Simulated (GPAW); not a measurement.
# Core-hole calculation of the C K edge in C on a Si site in ScSi2, part 2 of 2

What would an atomic-resolution core-loss or X-ray measurement see at and around this defect? System: C on a Si site in ScSi2.

GPAW 26.7.0; X-ray absorption from dipole matrix elements to empty bands, plane-wave PAW PBE.

So far. Step 7 (Spectrum with XCH, Si atom 14): Main maxima below 24 eV (height): 4.2 eV (1.35), 7.4 eV (1.23), 11.1 eV (1.35), 16.2 eV (0.93) and 21.5 eV (0.90).  Step 7 (Spectrum with XCH, Si atom 14): The total-energy difference is 1851.48 eV. One term is added: -14.97 eV, since the hole is spin-paired here and a spin-polarised one costs that much less in the free atom (computed apart). The photon energy is then 1836.51 eV. The tabulated edge of the element is 1839 eV.

## Step 8: Spectrum with XCH, Si atom 12

The absorber has 3 Si at 2.11 Å (trigonal planar; 5.3 Å from the defect atom).

File xas.py:

```python
import numpy as np
from ase import Atoms
from ase.parallel import parprint, paropen
from gpaw import GPAW, PW, FermiDirac, Mixer, MixerDif, setup_paths
from gpaw.test import gen
setup_paths.insert(0, '.')
gen('Si', name='fch1s', xcname='PBE', corehole=(1, 0, 1), write_xml=True)
from gpaw.mpi import world
world.barrier()

atoms = Atoms('Sc6CSi11',
    cell=[[-5.49, 3.16965298, 0],
     [-5.49, -3.16965298, 0],
     [0, 0, 7.74]],
    scaled_positions=[[0.9999994, 0.0103195, 0.9956877],
     [0.343654, 0.3230124, 0.9956876],
     [0.9999994, 0.0103195, 0.5043123],
     [0.6563473, 0.6666667, 0.9956881],
     [0.343654, 0.3230124, 0.5043124],
     [0.6563473, 0.6666667, 0.5043119],
     [0.9999983, 0.6666686, 0.25],
     [0.3333336, 0.0000002, 0.25],
     [0.0000003, 0.6666663, 0.75],
     [0.666667, 0.3333325, 0.25],
     [0.3333329, 0.9999999, 0.75],
     [0.6666667, 0.3333337, 0.75],
     [0.2933958, 0.666667, 0.25],
     [0.706604, 0.9600628, 0.25],
     [0.3336754, 0.6666664, 0.75],
     [0.9999994, 0.3732713, 0.25],
     [0.6663252, 0.0003416, 0.75],
     [0, 0.3329915, 0.75]],
    pbc=True)
atoms.calc = calc = GPAW(legacy_gpaw=True, mode=PW(400, force_complex_dtype=True), xc='PBE', setups={11: 'fch1s'},
    kpts={'size': (3, 3, 2), 'gamma': True}, occupations=FermiDirac(0.1),
    charge=-1, mixer=Mixer(0.1, 5, 50), maxiter=150,
    convergence={'density': 0.0001, 'eigenstates': 1e-6}, txt='scf.txt')
energy = atoms.get_potential_energy() + calc.get_reference_energy()
ef = calc.get_fermi_level()
out = dict(energy=energy, fermi=ef, forces=atoms.get_forces().tolist())
parprint(f'all-electron energy {energy:.4f} eV, Fermi level {ef:.4f} eV')
ev = np.array([[calc.get_eigenvalues(k, s) for k in range(len(calc.get_ibz_k_points()))] for s in range(calc.get_number_of_spins())])
out['homo'], out['lumo'], out['counts'] = ev[ev < ef].max(), ev[ev > ef].min(), sorted(set((ev < ef).sum((0, 2)).tolist()))
out['filled'] = (ev[:, 0] < ef).sum(1).tolist()

from ase.units import Ha
from gpaw.xas import dipole_matrix_elements
nb = int(calc.get_number_of_electrons() / 2) + 157
top, nb = nb, nb + 8 + nb // 12
nscf = calc.fixed_density(kpts={'size': (4, 4, 3), 'gamma': True}, nbands=nb,
    convergence={'bands': top, 'eigenstates': 5e-3}, maxiter=60, txt='nscf.txt')
cell = atoms.cell.array
ops = [cell.T @ U.T @ np.linalg.inv(cell.T) for U in nscf.wfs.kd.symmetry.op_scc]
E = np.arange(-6, 28, 0.1)
fwhm = np.interp(E, [4, 25], [0.9, 3.5])
Y, X, zero, highest = 0, 0, 1e9, 1e9
for spin in range(nscf.get_number_of_spins()):
    wfs = nscf.wfs
    mine = wfs.bd.get_slice()  # this rank's bands
    A = dipole_matrix_elements(wfs.setups[11])
    eps = np.zeros((wfs.kd.nibzkpts, nb))
    d = np.zeros((3, A.shape[1], wfs.kd.nibzkpts, nb), complex)
    for kpt in wfs.kpt_u:
        if kpt.s == spin and 11 in kpt.P_ani:
            eps[kpt.k, mine] = kpt.eps_n * Ha
            d[:, :, kpt.k, mine] = (kpt.weight * wfs.nspins / 2) ** 0.5 * np.inner(A, kpt.P_ani[11])
    world.sum(eps)
    world.sum(d)
    T = np.einsum('amkn,bmkn->abkn', d, d.conj()).real
    T = sum(np.einsum('ai,ijkn,bj->abkn', R, T, R) for R in ops) / len(ops)
    empty = eps > ef
    zero, highest = min(zero, eps[empty].min()), min(highest, eps[:, top - 1].min())
    lines = [(eps, T, empty)] if spin == 0 else lines + [(eps, T, empty)]
for eps, T, empty in lines:
    f = np.einsum('aakn->akn', T).reshape(3, -1)
    x = eps.ravel() - zero
    w = np.interp(x, E, fwhm) / 2.35482
    g = np.exp(-0.5 * ((E[:, None] - x) / w) ** 2) / (w * (2 * np.pi) ** 0.5)
    Y = Y + (f * empty.ravel()) @ g.T
    X = X + (f * ~empty.ravel()) @ g.T
out.update(E=E.round(2).tolist(), xas=Y.tolist(), xes=X.tolist(), zero=zero, valid=highest - zero, nk=len(eps), nb=nb)
for i in range(0, len(E), 10):
    parprint(f'{E[i]:7.2f}', *(f'{v:10.3e}' for v in Y[:, i]))
import json
with paropen('out.json', 'w') as f:
    json.dump(out, f)
```

Started as:

```
OMP_NUM_THREADS=1 mpirun -n 4 gpaw python xas.py
```

Elapsed: 3.6 min, on 4 MPI ranks of AMD EPYC 7R43, shared host; peak memory 0.53 GiB.

The Si K spectrum, Si atom 12, excited-electron core hole (neutral cell) (energy from the lowest empty level; intensity scaled to a mean of 1 over the first 20 eV):

```csv
E (eV),isotropic,ε ∥ x,ε ∥ z
-2.0,0.00,0.00,0.00
-1.4,0.00,0.00,0.00
-0.8,0.02,0.01,0.02
-0.2,0.23,0.21,0.25
0.4,0.55,0.58,0.48
1.0,0.70,0.81,0.49
1.6,0.90,1.00,0.69
2.2,1.06,1.25,0.68
2.8,0.98,1.07,0.81
3.4,0.85,0.69,1.16
4.0,1.13,0.80,1.79
4.6,1.62,1.23,2.41
5.2,1.54,1.30,2.02
5.8,1.38,1.23,1.67
6.4,1.14,1.16,1.08
7.0,1.12,1.14,1.08
7.6,1.16,1.02,1.45
8.2,0.96,0.79,1.31
8.8,0.84,0.75,1.01
9.4,0.86,0.84,0.91
10.0,0.86,0.86,0.88
10.6,0.90,0.91,0.87
11.2,1.06,1.11,0.95
11.8,1.15,1.26,0.94
12.4,1.09,1.24,0.77
13.0,1.02,1.20,0.67
13.6,1.06,1.24,0.71
14.2,1.14,1.31,0.82
14.8,1.17,1.31,0.89
15.4,1.10,1.21,0.88
16.0,0.97,1.06,0.80
16.6,0.88,0.95,0.72
17.2,0.82,0.90,0.67
17.8,0.79,0.85,0.65
18.4,0.76,0.81,0.67
19.0,0.76,0.78,0.72
19.6,0.77,0.76,0.79
20.2,0.79,0.75,0.85
20.8,0.78,0.74,0.87
21.4,0.77,0.73,0.84
22.0,0.74,0.72,0.80
22.6,0.74,0.72,0.78
23.2,0.76,0.74,0.80
23.8,0.81,0.78,0.85
24.4,0.88,0.86,0.92
25.0,0.97,0.97,0.97
```

Main maxima below 24 eV (height): 2.3 eV (1.07), 4.7 eV (1.64), 7.4 eV (1.18), 11.8 eV (1.15), 14.7 eV (1.17) and 20.5 eV (0.79). 

The total-energy difference is 1851.11 eV. With the free-atom term of -14.97 eV for this edge, the photon energy is 1836.13 eV.

## Step 9: Site by site

```
atom                                                                              surroundings  onset shift (eV)  energy of the highest intensity below 16 eV
  14  1 C at 1.86 Å and 2 Si at 2.25 Å (distorted trigonal planar; 1.9 Å from the defect atom)             +0.00                                         11.1
  12                              3 Si at 2.11 Å (trigonal planar; 5.3 Å from the defect atom)             -0.38                                          4.7
```

On one energy scale, from the first site's zero:

```
E (eV)  atom 14  atom 12
  -2.0     0.00     0.00
  -1.0     0.01     0.05
   0.0     0.45     0.54
   1.0     0.84     0.81
   2.0     0.92     1.07
   3.0     1.13     0.85
   4.0     1.34     1.49
   5.0     1.23     1.49
   6.0     1.17     1.14
   7.0     1.20     1.18
   8.0     1.15     0.91
   9.0     0.92     0.86
  10.0     1.08     0.87
  11.0     1.35     1.10
  12.0     1.16     1.09
  13.0     0.87     1.04
  14.0     0.71     1.16
  15.0     0.79     1.10
  16.0     0.92     0.91
  17.0     0.88     0.81
  18.0     0.80     0.76
  19.0     0.79     0.76
  20.0     0.85     0.79
  21.0     0.89     0.77
  22.0     0.90     0.74
  23.0     0.87     0.77
  24.0     0.87     0.88
  25.0     0.90     1.04
```

## Step 10: Outcome

```
absorber and edge                               : C K, atom 7 of the ground-state input (counted from 1)
surroundings                                    : 3 Si at 1.86 Å (trigonal planar; the defect atom itself)
highest intensity below 16 eV                   : 1.7 eV above the zero, height 2.00
photon energy of the zero, with the added terms : 282.9 eV (raw 289.7 eV; uncertain by a few eV)
```

The C K edge of atom 7, with 3 Si at 1.86 Å (trigonal planar; the defect atom itself), has its highest intensity of the first 16 eV at 1.7 eV above the zero, near 285 eV in photon energy (uncertain by a few eV), 2.0 times the mean level of the first 20 eV (Gaussian full width 0.9 eV up to 4 eV, rising linearly to 3.5 eV at 25 eV). The Si K spectra of the 2 sites differ in shape by up to 18 % r.m.s. after the best shift, and their zeros spread over 0.38 eV. At the C K edge of atom 7 polarisation matters most near 2.4 eV, where the curves differ by 1.6 on this scale. In so small a cell the defects form an ordered array, and no site is far from one. The holes are only 6.3 Å apart, so the shape is probably not converged with cell size; no larger cell was run here. The mesh is coarse (0.29 Å⁻¹ between points), so small maxima may be mesh ripples.

[Logs are printed without paths, hosts, clocks, repeated set-up lines and the standing remarks that a program may print on its own settings, such as how far it seeks lower states.]

[Hosts, paths, dates, database ids (printed as entryN), source tags and the programs' standing remarks are cut or masked in the printed files.]

[Lists of maxima count a maximum above −3 eV only where it reaches 4 % of the highest in the window and stands out from its surroundings by 2 % of it (1.5 % where it reaches 55 %); shoulders and weaker maxima are passed over, and of the rest the first, up to two pre-edge ones and the few strongest are named.]
